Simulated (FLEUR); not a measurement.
# Mn3InC: which magnetic order is lowest, part 2 of 3

Aim: find out whether Mn3InC carries moments, and which collinear order costs least.

FLEUR MaX-R8.1; PBE; all-electron FLAPW, Dirac cores, scalar-relativistic bands.

So far. Step 2 (Run 1 (ferro +++)): After 34 cycles the largest moment stands at 2.08 μB.

## Step 3: Run 2 (antiferro q=(1/2,1/2,1/2) +-+-+-)

Another pattern of signs weighs the neighbour shells otherwise.

This order needs a doubled cell of 10 atoms. The mesh is halved along the doubled vector, so that both cells sample the same points. The k list default-1 (kpts.xml, not shown) is a Γ-centred 4×8×8 mesh.

inp.xml reads:

```
<?xml version="1.0" encoding="UTF-8" standalone="no"?>
<fleurInput fleurInputVersion="0.39">
   <comment>
      Mn3InC
   </comment>
   <calculationSetup>
      <cutoffs Kmax="4.4" Gmax="13.2" GmaxXC="13.2" numbands="0"/>
      <scfLoop itmax="90" minDistance="0.00002" maxIterBroyd="15" imix="Anderson" alpha="0.05" precondParam="0.0" spinf="2.0" sdNocoIR="T"/>
      <coreElectrons ctail="T" frcor="F" kcrel="0" coretail_lmax="0"/>
      <xcFunctional name="pbe" relativisticCorrections="F"/>
      <magnetism jspins="2"/>
      <soc l_soc="F" theta="0.0" phi="0.0" spav="F"/>
      <expertModes spex="0" secvar="F"/>
      <geometryOptimization l_f="F" forcealpha="1.0" forcemix="BFGS" epsdisp="0.00001" epsforce="0.00001"/>
      <ldaU l_linMix="F" mixParam="0.05" spinf="1.0"/>
   </calculationSetup>
   <cell>
      <bzIntegration valenceElectrons="124.0" mode="hist" fermiSmearingEnergy="0.00183747">
         <kPointListSelection listName="default-1"/>
         <xi:include xmlns:xi="http://www.w3.org/2001/XInclude" href="kpts.xml"> </xi:include>
      </bzIntegration>
      <xi:include xmlns:xi="http://www.w3.org/2001/XInclude" href="sym.xml"> </xi:include>
      <bulkLattice scale="1.0">
         <bravaisMatrix>
            <row-1>   14.9237908155873171     0.0000000000000000     0.0000000000000000</row-1>
            <row-2>    7.4618954077936586     7.4618954077936586     0.0000000000000000</row-2>
            <row-3>    7.4618954077936586     0.0000000000000000     7.4618954077936586</row-3>
         </bravaisMatrix>
      </bulkLattice>
   </cell>
   <atomSpecies>
      <species name="Manganese 3.502" element="Mn" atomicNumber="25">
         <mtSphere radius="2.32" gridPoints="767" logIncrement="0.016"/>
         <atomicCutoffs lmax="8" lnonsphr="6"/>
         <electronConfig flipSpins="F">
            <coreConfig>(1s1/2) (2s1/2) (2p1/2) (2p3/2)</coreConfig>
            <valenceConfig>(3s1/2) (3p1/2) (3p3/2) (4s1/2) (3d3/2) (3d5/2)</valenceConfig>
            <stateOccupation state="(3d3/2)" spinUp="1.251" spinDown="0.749"/>
            <stateOccupation state="(3d5/2)" spinUp="3.0" spinDown="0.0"/>
         </electronConfig>
         <energyParameters s="4" p="4" d="3" f="4"/>
         <lo type="SCLO" l="0" n="3" eDeriv="0"/>
         <lo type="SCLO" l="1" n="3" eDeriv="0"/>
      </species>
      <species name="Manganese -3.502" element="Mn" atomicNumber="25">
         <mtSphere radius="2.32" gridPoints="767" logIncrement="0.016"/>
         <atomicCutoffs lmax="8" lnonsphr="6"/>
         <electronConfig flipSpins="F">
            <coreConfig>(1s1/2) (2s1/2) (2p1/2) (2p3/2)</coreConfig>
            <valenceConfig>(3s1/2) (3p1/2) (3p3/2) (4s1/2) (3d3/2) (3d5/2)</valenceConfig>
            <stateOccupation state="(3d3/2)" spinUp="0.749" spinDown="1.251"/>
            <stateOccupation state="(3d5/2)" spinUp="0.0" spinDown="3.0"/>
         </electronConfig>
         <energyParameters s="4" p="4" d="3" f="4"/>
         <lo type="SCLO" l="0" n="3" eDeriv="0"/>
         <lo type="SCLO" l="1" n="3" eDeriv="0"/>
      </species>
      <species name="Indium (In)" element="In" atomicNumber="49">
         <mtSphere radius="2.8" gridPoints="925" logIncrement="0.014"/>
         <atomicCutoffs lmax="10" lnonsphr="8"/>
         <electronConfig flipSpins="F">
            <coreConfig>(1s1/2) (2s1/2) (2p1/2) (2p3/2) (3s1/2) (3p1/2) (3p3/2) (4s1/2) (3d3/2) (3d5/2) (4p1/2) (4p3/2)</coreConfig>
            <valenceConfig>(5s1/2) (4d3/2) (4d5/2) (5p1/2) (5p3/2)</valenceConfig>
            <stateOccupation state="(5p1/2)" spinUp="0.166667" spinDown="0.166667"/>
            <stateOccupation state="(5p3/2)" spinUp="0.333333" spinDown="0.333333"/>
         </electronConfig>
         <energyParameters s="5" p="5" d="5" f="4"/>
         <lo type="SCLO" l="2" n="4" eDeriv="0"/>
      </species>
      <species name="Carbon (C)" element="C" atomicNumber="6">
         <mtSphere radius="1.31" gridPoints="433" logIncrement="0.023"/>
         <atomicCutoffs lmax="6" lnonsphr="4"/>
         <electronConfig flipSpins="F">
            <coreConfig>(1s1/2)</coreConfig>
            <valenceConfig>(2s1/2) (2p1/2) (2p3/2)</valenceConfig>
            <stateOccupation state="(2p1/2)" spinUp="0.333333" spinDown="0.333333"/>
            <stateOccupation state="(2p3/2)" spinUp="0.666667" spinDown="0.666667"/>
         </electronConfig>
         <energyParameters s="2" p="2" d="3" f="4"/>
      </species>
   </atomSpecies>
   <atomGroups>
      <atomGroup species="Manganese 3.502">
         <relPos label="                   1">.0000000000 .0000000000 .0000000000</relPos>
         <force calculate="T" relaxXYZ="TTT"/>
      </atomGroup>
      <atomGroup species="Manganese -3.502">
         <relPos label="                   2">1.000/2.000 .0000000000 .0000000000</relPos>
         <force calculate="T" relaxXYZ="TTT"/>
      </atomGroup>
      <atomGroup species="Manganese 3.502">
         <relPos label="                   3">1.000/2.000 .0000000000 1.000/2.000</relPos>
         <relPos label="                   5">1.000/2.000 1.000/2.000 .0000000000</relPos>
         <force calculate="T" relaxXYZ="TTT"/>
      </atomGroup>
      <atomGroup species="Manganese -3.502">
         <relPos label="                   4">.0000000000 .0000000000 1.000/2.000</relPos>
         <relPos label="                   6">.0000000000 1.000/2.000 .0000000000</relPos>
         <force calculate="T" relaxXYZ="TTT"/>
      </atomGroup>
      <atomGroup species="Indium (In)">
         <relPos label="                   7">1.000/2.000 1.000/2.000 1.000/2.000</relPos>
         <force calculate="T" relaxXYZ="TTT"/>
      </atomGroup>
      <atomGroup species="Indium (In)">
         <relPos label="                   8">.0000000000 1.000/2.000 1.000/2.000</relPos>
         <force calculate="T" relaxXYZ="TTT"/>
      </atomGroup>
      <atomGroup species="Carbon (C)">
         <relPos label="                   9">-1.000/4.000 .0000000000 .0000000000</relPos>
         <relPos label="                  10">1.000/4.000 .0000000000 .0000000000</relPos>
         <force calculate="T" relaxXYZ="TTT"/>
      </atomGroup>
   </atomGroups>
   <output dos="F" band="F" slice="F">
      <bandDOS minEnergy="-.5*Htr" maxEnergy="0.5*Htr" sigma="0.015" storeEVData="T"/>
      <plotting iplot="0" polar="F">
         <plot TwoD="T" vec1="  1.0  0.0  0.0" vec2="  0.0  1.0  0.0" vec3="  0.0  0.0  1.0" zero="  0.0  0.0  0.0" file="plot"/>
      </plotting>
      <moessbauerParams electricFieldGradient="F" isomerShift="F" coreHyperfine="F" valenceHyperfine="F"/>
   </output>
</fleurInput>
```

crystal.txt reads:

```
Mn3InC
&input film=F cartesian=F /
7.89733000000  0.00000000000  0.00000000000
3.94866500000  3.94866500000  0.00000000000
3.94866500000  0.00000000000  3.94866500000
1.8897261246
1.0 1.0 1.0

10
25 0.25000000000  0.00000000000  0.00000000000 : 3.502
25 0.75000000000  0.00000000000  0.00000000000 : -3.502
25 0.75000000000  0.00000000000  0.50000000000 : 3.502
25 0.25000000000  0.00000000000  0.50000000000 : -3.502
25 0.75000000000  0.50000000000  0.00000000000 : 3.502
25 0.25000000000  0.50000000000  0.00000000000 : -3.502
49 0.75000000000  0.50000000000  0.50000000000
49 0.25000000000  0.50000000000  0.50000000000
6 0.00000000000  0.00000000000  0.00000000000
6 0.50000000000  0.00000000000  0.00000000000

&kpt div1=4 div2=8 div3=8 gamma=T /
```

On the command line:

```bash
> OMP_NUM_THREADS=1 inpgen -f crystal.txt > inpgen.log  # inp.xml is then edited as shown
> OMP_NUM_THREADS=1 mpirun -n 8 fleur_MPI > fleur.log
```

Log:

```text
[banner, memory and clock lines left out]
Welcome to FLEUR        (www.flapw.de)
      MaX-Release 8.1          (www.max-centre.eu)

 ========== k-point set info ==========
 Selected k-point list: default-1
 k-point list type: mesh
 0 x 0 x 0
 Number of k points: 80

 [... set-up left out ...]
 Iteration:     1   Distance:      21.23827117 me/bohr^3
Nuclear radius smaller than smallest radial mesh point for atom type 7 -- skipping its core isomer shift
 Iteration:     2   Distance:      17.90373067 me/bohr^3
Nuclear radius smaller than smallest radial mesh point for atom type 7 -- skipping its core isomer shift
 Iteration:     3   Distance:      11.47458349 me/bohr^3
Nuclear radius smaller than smallest radial mesh point for atom type 7 -- skipping its core isomer shift
 Iteration:     4   Distance:      10.89942296 me/bohr^3
Nuclear radius smaller than smallest radial mesh point for atom type 7 -- skipping its core isomer shift
 Iteration:     5   Distance:       8.45947757 me/bohr^3
Nuclear radius smaller than smallest radial mesh point for atom type 7 -- skipping its core isomer shift
 Iteration:     6   Distance:       6.33052721 me/bohr^3
Nuclear radius smaller than smallest radial mesh point for atom type 7 -- skipping its core isomer shift
 Iteration:     7   Distance:       4.47164418 me/bohr^3
Nuclear radius smaller than smallest radial mesh point for atom type 7 -- skipping its core isomer shift
 Iteration:     8   Distance:       4.02816353 me/bohr^3
Nuclear radius smaller than smallest radial mesh point for atom type 7 -- skipping its core isomer shift
[... lines left out ...]
Nuclear radius smaller than smallest radial mesh point for atom type 7 -- skipping its core isomer shift
 Iteration:    17   Distance:       0.88024908 me/bohr^3
Nuclear radius smaller than smallest radial mesh point for atom type 7 -- skipping its core isomer shift
 Iteration:    18   Distance:       0.66099885 me/bohr^3
Nuclear radius smaller than smallest radial mesh point for atom type 7 -- skipping its core isomer shift
 Iteration:    19   Distance:       0.49856494 me/bohr^3
Nuclear radius smaller than smallest radial mesh point for atom type 7 -- skipping its core isomer shift
 Iteration:    20   Distance:       0.46731598 me/bohr^3
Nuclear radius smaller than smallest radial mesh point for atom type 7 -- skipping its core isomer shift
 Iteration:    21   Distance:       0.35409155 me/bohr^3
Nuclear radius smaller than smallest radial mesh point for atom type 7 -- skipping its core isomer shift
 Iteration:    22   Distance:       0.23379730 me/bohr^3

--- out.xml (last complete iteration) ---
<iteration numberForCurrentRun="   22" overallNumber="   22">
         [... left out ...]
         <bandgap value="0.0000124250" units="eV"/>
         <sumValenceSingleParticleEnergies value="-62.2901011129" units="Htr"/>
         <FermiEnergy value="0.4319451643" units="Htr"/>
         [... left out ...]
         <magneticMomentsInMTSpheres units="muBohr">
            <globalMagMoment atomType="1" vec="0.00000   0.00000   1.87359"/>
            <globalMagMoment atomType="2" vec="0.00000   0.00000  -1.87328"/>
            <globalMagMoment atomType="3" vec="0.00000   0.00000   1.87313"/>
            <globalMagMoment atomType="4" vec="0.00000   0.00000  -1.87329"/>
            <globalMagMoment atomType="5" vec="0.00000   0.00000   0.00374"/>
            <globalMagMoment atomType="6" vec="0.00000   0.00000  -0.00374"/>
            <globalMagMoment atomType="7" vec="0.00000   0.00000   0.00000"/>
         </magneticMomentsInMTSpheres>
         [... left out ...]
         <totalEnergy value="   -18794.7421634300" units="Htr">
            <sumOfEigenvalues value="   -11117.3643973644">
               <coreElectrons value="-11055.0742962515"/>
               <valenceElectrons value="-62.2901011129"/>
            </sumOfEigenvalues>
         [... left out ...]
            <freeEnergy value="-18794.7455782629"/>
            <extrapolationTo0K value="-18794.7438708465"/>
         </totalEnergy>
         <densityConvergence units="me/bohr^3">
            <chargeDensity spin="1" distance="0.1451356897"/>
            <chargeDensity spin="2" distance="0.1452167198"/>
            <overallChargeDensity distance="0.1721724439"/>
            <spinDensity distance="0.2337973007"/>
         </densityConvergence>
      </iteration>
```

Hardware: 8 MPI ranks of Intel Xeon Platinum 8259CL at 2.50GHz (Skylake/Cascade Lake), shared host.

The run was cut off at its time limit.

After 22 cycles the density distance stands at 0.23 me/bohr³, still falling.

## Step 4: Order 3, typed as antiferro q=(0,0,1/2) +-+-+-

Another pattern of signs weighs the neighbour shells otherwise.

This order needs a doubled cell of 10 atoms. The mesh is halved along the doubled vector, so that both cells sample the same points. The k list default-1 (kpts.xml, not shown) is a Γ-centred 8×8×4 mesh.

inp.xml: that of step 3 with these lines changed.

```diff
@@ -24,5 +24,5 @@
          <bravaisMatrix>
-            <row-1>   14.9237908155873171     0.0000000000000000     0.0000000000000000</row-1>
-            <row-2>    7.4618954077936586     7.4618954077936586     0.0000000000000000</row-2>
-            <row-3>    7.4618954077936586     0.0000000000000000     7.4618954077936586</row-3>
+            <row-1>    7.4618954077936586     0.0000000000000000     0.0000000000000000</row-1>
+            <row-2>    0.0000000000000000     7.4618954077936586     0.0000000000000000</row-2>
+            <row-3>    0.0000000000000000     0.0000000000000000    14.9237908155873171</row-3>
          </bravaisMatrix>
@@ -83,3 +83,4 @@
       <atomGroup species="Manganese 3.502">
-         <relPos label="                   1">.0000000000 .0000000000 .0000000000</relPos>
+         <relPos label="                   1">1.000/2.000 .0000000000 .0000000000</relPos>
+         <relPos label="                   5">.0000000000 1.000/2.000 .0000000000</relPos>
          <force calculate="T" relaxXYZ="TTT"/>
@@ -87,3 +88,4 @@
       <atomGroup species="Manganese -3.502">
-         <relPos label="                   2">1.000/2.000 .0000000000 .0000000000</relPos>
+         <relPos label="                   2">1.000/2.000 .0000000000 1.000/2.000</relPos>
+         <relPos label="                   6">.0000000000 1.000/2.000 1.000/2.000</relPos>
          <force calculate="T" relaxXYZ="TTT"/>
@@ -91,4 +93,3 @@
       <atomGroup species="Manganese 3.502">
-         <relPos label="                   3">1.000/2.000 .0000000000 1.000/2.000</relPos>
-         <relPos label="                   5">1.000/2.000 1.000/2.000 .0000000000</relPos>
+         <relPos label="                   3">.0000000000 .0000000000 1.000/4.000</relPos>
          <force calculate="T" relaxXYZ="TTT"/>
@@ -96,4 +97,3 @@
       <atomGroup species="Manganese -3.502">
-         <relPos label="                   4">.0000000000 .0000000000 1.000/2.000</relPos>
-         <relPos label="                   6">.0000000000 1.000/2.000 .0000000000</relPos>
+         <relPos label="                   4">.0000000000 .0000000000 -1.000/4.000</relPos>
          <force calculate="T" relaxXYZ="TTT"/>
@@ -101,3 +101,3 @@
       <atomGroup species="Indium (In)">
-         <relPos label="                   7">1.000/2.000 1.000/2.000 1.000/2.000</relPos>
+         <relPos label="                   7">1.000/2.000 1.000/2.000 1.000/4.000</relPos>
          <force calculate="T" relaxXYZ="TTT"/>
@@ -105,3 +105,3 @@
       <atomGroup species="Indium (In)">
-         <relPos label="                   8">.0000000000 1.000/2.000 1.000/2.000</relPos>
+         <relPos label="                   8">1.000/2.000 1.000/2.000 -1.000/4.000</relPos>
          <force calculate="T" relaxXYZ="TTT"/>
@@ -109,4 +109,7 @@
       <atomGroup species="Carbon (C)">
-         <relPos label="                   9">-1.000/4.000 .0000000000 .0000000000</relPos>
-         <relPos label="                  10">1.000/4.000 .0000000000 .0000000000</relPos>
+         <relPos label="                   9">.0000000000 .0000000000 .0000000000</relPos>
+         <force calculate="T" relaxXYZ="TTT"/>
+      </atomGroup>
+      <atomGroup species="Carbon (C)">
+         <relPos label="                  10">.0000000000 .0000000000 1.000/2.000</relPos>
          <force calculate="T" relaxXYZ="TTT"/>
```

crystal.txt reads:

```
Mn3InC
&input film=F cartesian=F /
3.94866500000  0.00000000000  0.00000000000
0.00000000000  3.94866500000  0.00000000000
0.00000000000  0.00000000000  7.89733000000
1.8897261246
1.0 1.0 1.0

10
25 0.50000000000  0.00000000000  0.00000000000 : 3.502
25 0.50000000000  0.00000000000  0.50000000000 : -3.502
25 0.00000000000  0.00000000000  0.25000000000 : 3.502
25 0.00000000000  0.00000000000  0.75000000000 : -3.502
25 0.00000000000  0.50000000000  0.00000000000 : 3.502
25 0.00000000000  0.50000000000  0.50000000000 : -3.502
49 0.50000000000  0.50000000000  0.25000000000
49 0.50000000000  0.50000000000  0.75000000000
6 0.00000000000  0.00000000000  0.00000000000
6 0.00000000000  0.00000000000  0.50000000000

&kpt div1=8 div2=8 div3=4 gamma=T /
```

Log:

```text
[banner, memory and clock lines left out]
Welcome to FLEUR        (www.flapw.de)
      MaX-Release 8.1          (www.max-centre.eu)

 ========== k-point set info ==========
 Selected k-point list: default-1
 k-point list type: mesh
 0 x 0 x 0
 Number of k points: 48

 [... set-up left out ...]
 Iteration:     1   Distance:      20.94125493 me/bohr^3
Nuclear radius smaller than smallest radial mesh point for atom type 7 -- skipping its core isomer shift
Nuclear radius smaller than smallest radial mesh point for atom type 8 -- skipping its core isomer shift
[...]
<sumOfEigenvalues value="   -11117.0379612018">
               <coreElectrons value="-11054.8414152929"/>
               <valenceElectrons value="-62.1965459089"/>
            </sumOfEigenvalues>
         [... left out ...]
            <freeEnergy value="-18794.7452947148"/>
            <extrapolationTo0K value="-18794.7435209211"/>
         </totalEnergy>
         <densityConvergence units="me/bohr^3">
            <chargeDensity spin="1" distance="0.3875248727"/>
            <chargeDensity spin="2" distance="0.3457980383"/>
            <overallChargeDensity distance="0.3084144602"/>
            <spinDensity distance="0.6666214377"/>
         </densityConvergence>
      </iteration>
```

The run was cut off at its time limit.

After 24 cycles the density distance stands at 0.67 me/bohr³, above the threshold of 2e-05.

## Step 5: Run 4 (antiferro q=(0,0,1/2) +-+--+)

Another pattern of signs weighs the neighbour shells otherwise.

The cell is doubled to 10 atoms to hold this order. The mesh is halved along the doubled vector, so that both cells sample the same points.

inp.xml: that of step 4 with these lines changed.

```diff
@@ -84,3 +84,3 @@
          <relPos label="                   1">1.000/2.000 .0000000000 .0000000000</relPos>
-         <relPos label="                   5">.0000000000 1.000/2.000 .0000000000</relPos>
+         <relPos label="                   6">.0000000000 1.000/2.000 1.000/2.000</relPos>
          <force calculate="T" relaxXYZ="TTT"/>
@@ -89,3 +89,3 @@
          <relPos label="                   2">1.000/2.000 .0000000000 1.000/2.000</relPos>
-         <relPos label="                   6">.0000000000 1.000/2.000 1.000/2.000</relPos>
+         <relPos label="                   5">.0000000000 1.000/2.000 .0000000000</relPos>
          <force calculate="T" relaxXYZ="TTT"/>
@@ -110,5 +110,2 @@
          <relPos label="                   9">.0000000000 .0000000000 .0000000000</relPos>
-         <force calculate="T" relaxXYZ="TTT"/>
-      </atomGroup>
-      <atomGroup species="Carbon (C)">
          <relPos label="                  10">.0000000000 .0000000000 1.000/2.000</relPos>
```

crystal.txt: that of step 4 with these lines changed.

```diff
@@ -13,4 +13,4 @@
 25 0.00000000000  0.00000000000  0.75000000000 : -3.502
-25 0.00000000000  0.50000000000  0.00000000000 : 3.502
-25 0.00000000000  0.50000000000  0.50000000000 : -3.502
+25 0.00000000000  0.50000000000  0.00000000000 : -3.502
+25 0.00000000000  0.50000000000  0.50000000000 : 3.502
 49 0.50000000000  0.50000000000  0.25000000000
```

Log:

```text
[banner, memory and clock lines left out]
Welcome to FLEUR        (www.flapw.de)
      MaX-Release 8.1          (www.max-centre.eu)

 ========== k-point set info ==========
 Selected k-point list: default-1
 k-point list type: mesh
 0 x 0 x 0
 Number of k points: 48

 [... set-up left out ...]
 Iteration:     1   Distance:      20.97296898 me/bohr^3
Nuclear radius smaller than smallest radial mesh point for atom type 7 -- skipping its core isomer shift
 Iteration:     2   Distance:      17.54453124 me/bohr^3
[...]
<sumOfEigenvalues value="   -11116.8486880501">
               <coreElectrons value="-11054.7799954364"/>
               <valenceElectrons value="-62.0686926138"/>
            </sumOfEigenvalues>
         [... left out ...]
            <freeEnergy value="-18794.7437068266"/>
            <extrapolationTo0K value="-18794.7423002773"/>
         </totalEnergy>
         <densityConvergence units="me/bohr^3">
            <chargeDensity spin="1" distance="0.1839627185"/>
            <chargeDensity spin="2" distance="0.1864319358"/>
            <overallChargeDensity distance="0.2882201000"/>
            <spinDensity distance="0.2326531130"/>
         </densityConvergence>
      </iteration>
```

Hardware: 8 MPI ranks.

The run was cut off at its time limit.

After 24 cycles the density distance stands at 0.29 me/bohr³, above the threshold of 2e-05.

(Part 2 of 3 ends here.)

[Logs and program files are shortened in this print: banners, set-up blocks, solver, clock and traceback lines can be left out without a mark of their own.]

[Logs are printed without paths, hosts, clocks, repeated set-up lines and the standing remarks that a program may print on its own settings, such as how far it seeks lower states.]

[Hosts, paths, dates, database ids (printed as entryN), source tags and the programs' standing remarks are cut or masked in the printed files.]

[Where a cell is said to come from a database of computed structures, the database is the Materials Project.]
